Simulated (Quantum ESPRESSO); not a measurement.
# Moments of FeBiO3 from a parallel start, part 2 of 2

Does FeBiO3 keep a moment from a parallel start?

Quantum ESPRESSO 7.5; PBE with U = 4.5 eV on Fe d (ortho-atomic projectors); plane waves with GBRV 1.5 PBE potentials, no spin-orbit coupling.

So far, absolute magnetization (μB): step 2 (run 1, typed as ferro +) 4.96.

### 3. Run 2 (no spin polarisation)

The input, pw.in:

```
&CONTROL
  calculation = 'scf'
  prefix = 'pwscf'
  outdir = './tmp'
  pseudo_dir = './pseudo'
  disk_io = 'nowf'
/
&SYSTEM
  ibrav = 0
  nat = 5
  ntyp = 3
  ecutwfc = 40
  ecutrho = 280
  nbnd = 34
  occupations = 'smearing'
  smearing = 'fd'
  degauss = 0.00734986
/
&ELECTRONS
  conv_thr = 1d-08
  electron_maxstep = 150
  mixing_beta = 0.3
/
ATOMIC_SPECIES
Fe     55.8450 fe_pbe_v1.5.uspp.F.UPF
Bi    208.9804 bi_pbe_v1.uspp.F.UPF
O      15.9990 o_pbe_v1.2.uspp.F.UPF
CELL_PARAMETERS angstrom
   2.7847143978    1.6077556072    2.2975621059
  -2.7847143978    1.6077556072    2.2975621059
   0.0000000000   -3.2155112143    2.2975621059
ATOMIC_POSITIONS crystal
Fe      0.5000000000    0.5000000000    0.5000000000
Bi      0.0000000000    0.0000000000    0.0000000000
O       0.0000000000    0.5000000000    0.5000000000
O       0.5000000000    0.0000000000    0.5000000000
O       0.5000000000    0.5000000000    0.0000000000
K_POINTS automatic
6 6 6 0 0 0
HUBBARD {ortho-atomic}
U Fe-3d 4.5000
```

The run is started by

```bash
$ OMP_NUM_THREADS=1 mpirun -n 2 pw.x -nk 2 -in pw.in > pw.out
```

The log of the run:

```text
[banner, memory and clock lines left out]
Program PWSCF v.7.5 starts

     Message from routine setup:
     using ibrav=0 with symmetry is DISCOURAGED, use correct ibrav instead

     bravais-lattice index     =            0
     lattice parameter (alat)  =       7.4682  a.u.
     unit-cell volume          =     416.5008 (a.u.)^3
     number of atoms/cell      =            5
     number of atomic types    =            3
     number of electrons       =        49.00
     number of Kohn-Sham states=           34
     kinetic-energy cutoff     =      40.0000  Ry
     charge density cutoff     =     280.0000  Ry
     scf convergence threshold =      1.0E-08
     mixing beta               =       0.3000
     number of iterations used =            8  plain     mixing
     Exchange-correlation= SLA  PW   PBE  PBE
                           (   1   4   3   4   0   0   0)
     Hubbard projectors: ortho-atomic
     Hubbard parameters of DFT+U (Dudarev formulation) in eV:
     U(Fe-3d) =  4.5000

     Internal variables: lda_plus_u =T, lda_plus_u_kind = 0

     Internal variables: orbital_resolved =F, hub_pot_fix =F, apply_U = F

     celldm(1)=   7.468198  celldm(2)=   0.000000  celldm(3)=   0.000000
     celldm(4)=   0.000000  celldm(5)=   0.000000  celldm(6)=   0.000000

     crystal axes: (cart. coord. in units of alat)
               a(1) = (   0.704634   0.406821   0.581367 )
               a(2) = (  -0.704634   0.406821   0.581367 )
               a(3) = (   0.000000  -0.813642   0.581367 )

     reciprocal axes: (cart. coord. in units 2 pi/alat)
               b(1) = (  0.709588  0.409681  0.573361 )
               b(2) = ( -0.709588  0.409681  0.573361 )
               b(3) = (  0.000000 -0.819362  0.573361 )

     PseudoPot. # 1 for Fe read from file:
     fe_pbe_v1.5.uspp.F.UPF
     Pseudo is Ultrasoft + core correction, Zval = 16.0

     PseudoPot. # 2 for Bi read from file:
     bi_pbe_v1.uspp.F.UPF
     Pseudo is Ultrasoft + core correction, Zval = 15.0

     PseudoPot. # 3 for O  read from file:
     o_pbe_v1.2.uspp.F.UPF
     Pseudo is Ultrasoft + core correction, Zval =  6.0

     atomic species   valence    mass     pseudopotential
     Fe               16.00    55.84500     Fe( 1.00)
     Bi               15.00   208.98040     Bi( 1.00)
     O                 6.00    15.99900     O ( 1.00)

     12 Sym. Ops., with inversion, found

   Cartesian axes

     site n.     atom                  positions (alat units)
         1        Fe     tau(   1) = (   0.0000000   0.0000000   0.8720504  )
         2        Bi     tau(   2) = (   0.0000000   0.0000000   0.0000000  )
         3        O      tau(   3) = (  -0.3523171  -0.2034104   0.5813669  )
         4        O      tau(   4) = (   0.3523171  -0.2034104   0.5813669  )
         5        O      tau(   5) = (   0.0000000   0.4068208   0.5813669  )

     number of k points=    32  Fermi-Dirac smearing, width (Ry)=  0.0073
                       cart. coord. in units 2pi/alat
        k(    1) = (   0.0000000   0.0000000   0.0000000), wk =   0.0092593
        k(    2) = (   0.0000000  -0.1365603   0.0955602), wk =   0.0555556
        k(    3) = (   0.0000000  -0.2731206   0.1911205), wk =   0.0555556
        k(    4) = (  -0.0000000   0.4096808  -0.2866807), wk =   0.0277778
        k(    5) = (  -0.1182647  -0.0682801   0.1911205), wk =   0.0555556
        [... 27 further k-points ...]

     Dense  grid:    32891 G-vectors     FFT dimensions: (  40,  40,  40)

     Smooth grid:    14159 G-vectors     FFT dimensions: (  32,  32,  32)

     Check: negative core charge=   -0.000020

     Initial potential from superposition of free atoms

     starting charge      46.9999, renormalised to      49.0000

     negative rho (up, down):  4.544E-02 0.000E+00

     STARTING HUBBARD OCCUPATIONS:

     =================== HUBBARD OCCUPATIONS ===================
     ------------------------ ATOM    1 ------------------------
     Tr[ns(  1)] =   5.00000
     [... lines left out ...]
     Number of occupied Hubbard levels =    5.0000

     Atomic wfc used for Hubbard projectors are orthogonalized

     Starting wfcs are   34 randomized atomic wfcs

     Self-consistent Calculation

     iteration #  1     ecut=    40.00 Ry     beta= 0.30
     Davidson diagonalization with overlap
     ethr =  1.00E-02,  avg # of iterations =  4.8

     =================== HUBBARD OCCUPATIONS ===================
     ------------------------ ATOM    1 ------------------------
     Tr[ns(  1)] =   5.49393
     [... lines left out ...]
     Number of occupied Hubbard levels =    5.4939

     negative rho (up, down):  4.291E-02 0.000E+00

     total energy              =    -531.82606535 Ry
     estimated scf accuracy    <       1.80810312 Ry

     iteration #  2     ecut=    40.00 Ry     beta= 0.30
     Davidson diagonalization with overlap
     ethr =  3.69E-03,  avg # of iterations =  2.1

     negative rho (up, down):  4.248E-02 0.000E+00

     total energy              =    -531.98871032 Ry
     estimated scf accuracy    <       1.44328606 Ry

     [... further iterations left out ...]

     iteration # 14     ecut=    40.00 Ry     beta= 0.30
     Davidson diagonalization with overlap
     ethr =  4.70E-11,  avg # of iterations =  2.0

     negative rho (up, down):  4.158E-02 0.000E+00

     total energy              =    -532.16194305 Ry
     estimated scf accuracy    <       0.00000002 Ry

     iteration # 15     ecut=    40.00 Ry     beta= 0.30
     Davidson diagonalization with overlap
     ethr =  3.59E-11,  avg # of iterations =  1.4

     negative rho (up, down):  4.158E-02 0.000E+00

     End of self-consistent calculation

     =================== HUBBARD OCCUPATIONS ===================
     ------------------------ ATOM    1 ------------------------
     Tr[ns(  1)] =   6.21463
     [... lines left out ...]
     Number of occupied Hubbard levels =    6.2146
     [... lines left out ...]
     the Fermi energy is    11.1005 ev

!    total energy              =    -532.16194311 Ry
     estimated scf accuracy    <          3.5E-09 Ry
     smearing contrib. (-TS)   =      -0.01074027 Ry
     internal energy E=F+TS    =    -532.15120284 Ry

     The total energy is F=E-TS. E is the sum of the following terms:
     one-electron contribution =    -213.66196423 Ry
     hartree contribution      =     138.34866581 Ry
     xc contribution           =    -115.35895342 Ry
     ewald contribution        =    -341.68799938 Ry
     Hubbard energy            =       0.20904838 Ry

     convergence has been achieved in  15 iterations
```

The job ended after 23 s (2 MPI ranks of Intel Xeon Platinum 8559C (Emerald Rapids), shared host; peak memory 0.28 GiB).

Read from the output:

| Quantity | Value |
| --- | --- |
| smearing term TS | 0.1461 eV |
| final state | non-magnetic (no spin polarisation) |

### 4. The states side by side

An order is kept where moments of 0.15 μB or more survive with the typed signs; meshes match where a doubled cell samples the same k points as the first cell.

Orders:

```
               start    final state  typed order kept  energy over the lowest (meV a seeded atom)  largest site moment (μB)  net moment (μB a cell of the first run)  mesh matched  CPU time (s)
             ferro +  ferromagnetic               yes                                           0                     3.996                                    4.958           yes         59.18
no spin polarisation   non-magnetic                 -                                        2060                         0                                        0           yes         45.13
```

### 5. Occupations of the corrected shells in the lowest state

Occupations of the Hubbard shells:

| block | type | shell | spin | electrons | occupation numbers |
| --- | --- | --- | --- | --- | --- |
| 1 | Fe | 3d | up | 4.974 | 0.992 0.992 0.997 0.997 0.997 |
| 1 | Fe | 3d | down | 0.6943 | 0.083 0.083 0.083 0.223 0.223 |

### 6. Results

- state found: ferromagnetic (from ferro +)
- largest site moment: 4.00 μB
- state without moments (under the same U): 2060 meV a seeded atom higher

In words: Under a U the spinless run pays the Hubbard penalty of a partly filled shell, so its energy overstates what forming the moments gains. No opposed start was run, so this says nothing of the order that the crystal takes. Energies are free energies at an electronic temperature of 1160 K, which lowers moments and differences where the moments are itinerant.

[Logs and program files are shortened in this print: banners, set-up blocks, solver, clock and traceback lines can be left out without a mark of their own.]

[Logs are printed without paths, hosts, clocks, repeated set-up lines and the standing remarks that a program may print on its own settings, such as how far it seeks lower states.]

[Hosts, paths, dates, database ids (printed as entryN), source tags and the programs' standing remarks are cut or masked in the printed files.]

[Where a cell is said to come from a database of computed structures, the database is the Materials Project.]
